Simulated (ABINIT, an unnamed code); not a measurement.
# KIO3 (R3): changed settings of a GW run in ABINIT

What do changed inputs do to GW on KIO3 (R3)?

Calculated with ABINIT 10.8.3; PBEsol and many-body steps on it, plane waves.

Report form: the programs' logs are mostly left out.

## Step 1: The structure

It takes space group R3 (No. 146, trigonal). The conventional cell has a = 6.310 Å, b = 6.310 Å, c = 8.037 Å, α = 90.00°, β = 90.00°, γ = 120.00°. Nearest to K lie 12 O at 2.99 to 3.54 Å. Nearest to I lie 3 O at 1.84 Å. Nearest to O lie 2 I at 1.84 to 2.72 Å and 4 K at 2.99 to 3.54 Å. Farther neighbours and most contacts between anions are not listed.

The cell and positions are those that the Materials Project relaxed with its own functionals (PBE, PBE+U or r2SCAN), kept fixed. Spin-orbit coupling is left out unless a step names it.

## Step 2: Screening, 2×2×2 mesh, 78 bands, screening to 114.3 eV

This step: ABINIT 10.8.3; RPA screening on PBEsol, plane waves, norm-conserving pseudopotentials.

The RPA dielectric matrix is built and inverted for each q.

File run.abi:

```
acell 3*1.0 Angstrom
rprim 
  3.155098949409 1.821597227778 2.678999402088
  -3.155098949409 1.821597227778 2.678999402088
  0.000000000000 -3.643194455506 2.678999402123
ntypat 3
znucl 19 53 8
natom 5
typat 1 2 3 3 3
xred 
  0.505789000000 0.505789000000 0.505789000000
  0.004742000000 0.004742000000 0.004742000000
  0.599984000000 0.035378000000 0.057337000000
  0.035378000000 0.057337000000 0.599984000000
  0.057337000000 0.599984000000 0.035378000000
pp_dirpath "pseudos"
pseudos "K.upf, I.upf, O.upf"
ecut 36
ngkpt 2 2 2
nshiftk 1
shiftk 0 0 0
kptopt 1
chksymbreak 0
istwfk *1
occopt 1
irdwfk 1
optdriver 3
nband 78
ecuteps 4.2
inclvkb 2
awtr 1
symchi 1
indata_prefix "in"
outdata_prefix "out"
tmpdata_prefix "tmp"
```

Started as:

```sh
$ OMP_NUM_THREADS=1 mpirun -n 4 abinit run.abi > log
```

Wall time 8.9 s (4 MPI ranks of Arm Neoverse V2, shared host); peak memory 0.69 GiB.

This step gave:

| Property | Result |
| --- | --- |
| ε∞ with local fields, on this mesh, along the program's q direction | 4.286 |
| the same without local fields | 5.071 |
| plasma frequency | 22.53 eV |
| plane waves in the screening matrix | 251 |

Local fields lower ε∞ by 15 %. On a Γ-centred mesh this coarse the value itself is usually too large, while a short band sum pulls it down.

## Step 3: Base

The self-energy is evaluated for the states that the input lists, and the levels follow from it, in one-shot runs by the linearised quasiparticle equation.

This step: G0W0 on PBEsol, plane waves, norm-conserving pseudopotentials.

Edit run.abi of step 2 so:

```diff
@@ -26,8 +26,17 @@
 irdwfk 1
-optdriver 3
+optdriver 4
 nband 78
+gwcalctyp 0
+ecutsigx 36
+symsigma 1
+nkptgw 2
+kptgw 
+  0.5000000000 0.5000000000 0.5000000000
+  0.0000000000 0.0000000000 0.0000000000
+bdgw 
+  16 19
+  15 20
 ecuteps 4.2
-inclvkb 2
-awtr 1
-symchi 1
+irdscr 1
+ppmodel 1
 indata_prefix "in"
```

Elapsed: 4.9 s, on 4 MPI ranks; peak memory 0.48 GiB; 19 s of CPU time.

Numbers from this step:

- G0W0 gap on the points computed: 4.195 eV
- starting gap on the mesh: 2.457 eV
- k of the valence top: 0.5, 0.5, 0.5
- k of the conduction bottom: 0.5, 0.5, 0.5
- Z at the valence top: 0.785
- Z at the conduction bottom: 0.811
- least direct G0W0 gap on the computed points: 4.195 eV

The gap on the mesh goes from 2.46 eV to 4.20 eV, a correction of +1.74 eV.

## Step 4: Smaller part of the screening matrix

Edit run.abi of step 3 so:

```diff
@@ -38,3 +38,3 @@
   15 20
-ecuteps 4.2
+ecuteps 2.1
 irdscr 1
```

The job ended after 3.2 s (4 MPI ranks; peak memory 0.46 GiB; 13 s of CPU time).

This step gave:

```yaml
g0w0_gap_on_the_points_computed: 4.232 eV
starting_gap_on_the_mesh: 2.457 eV
k_of_the_valence_top: 0.5, 0.5, 0.5
k_of_the_conduction_bottom: 0.5, 0.5, 0.5
z_at_the_valence_top: 0.803
z_at_the_conduction_bottom: 0.822
least_direct_g0w0_gap_on_the_computed_points: 4.232 eV
```

## Step 5: Unknown plasmon-pole model

Edit run.abi of step 4 so:

```diff
@@ -38,5 +38,5 @@
   15 20
-ecuteps 2.1
+ecuteps 4.2
 irdscr 1
-ppmodel 1
+ppmodel 7
 indata_prefix "in"
```

Wall time 2.5 s (4 MPI ranks); peak memory 0.14 GiB.

The run stopped with an error after 2.5 s.

The program's words: Wrong ppm%model: 7

The fault put into this input: unknown plasmon-pole model.

## Step 6: The runs together

Times are wall times on 4 MPI ranks of Arm Neoverse V2, shared host, good to a factor of about two. A run's time includes the screening step that it read.

```
                                 run   mesh  bands  screening cutoff (eV)  DFT gap (eV)  gap on the mesh (eV)  direct (eV)  ε∞ used  time
                                base  2×2×2     78                  114.3         2.457                 4.195        4.195     4.29  14 s
smaller part of the screening matrix  2×2×2     78                   57.1         2.457                 4.232        4.232     4.29  12 s
```

## Step 7: Outcome

```yaml
base: 4.195 eV
smaller_part_of_the_screening_matrix: 4.232 eV
known_limits: not at the basis limit; no spin-orbit coupling; coarse k mesh
```

What this shows: Smaller part of the screening matrix: +0.037 eV against base (keys changed: ecuteps). Bands and cutoff are finite, so the gap is not at the basis limit. The miss can reach some tenths of an eV and take either sign; the mesh is an error of its own. In the G0W0 runs levels were corrected at 2 k points alone, so a gap called «on the mesh» is the least over those, and an edge elsewhere would be missed. The 2×2×2 mesh is coarse for this cell, which bears on the long-range parts of exchange and screening. The many-body steps are scalar-relativistic: spin-orbit coupling is not in them.

[Paths, hosts, dates, memory and timing lines, banners, echoed tables and standing remarks are left out of the program output.]

[Logs are printed without paths, hosts, clocks, repeated set-up lines and the standing remarks that a program may print on its own settings, such as how far it seeks lower states.]

[Runs of the session that timed out or met a known fault of the program may be left out.]

[Hosts, paths, dates, database ids (printed as entryN), source tags and the programs' standing remarks are cut or masked in the printed files.]

[G0W0 gaps are taken among the corrected bands and points alone; a level outside them can change the order at an edge.]

[Where the unnamed code stands beside ABINIT at settings called matched, ABINIT's density can come from a denser mesh and the files from another edition; pairs whose starting gaps differed by over 0.03 eV were left out, so agreement reads better than it is.]
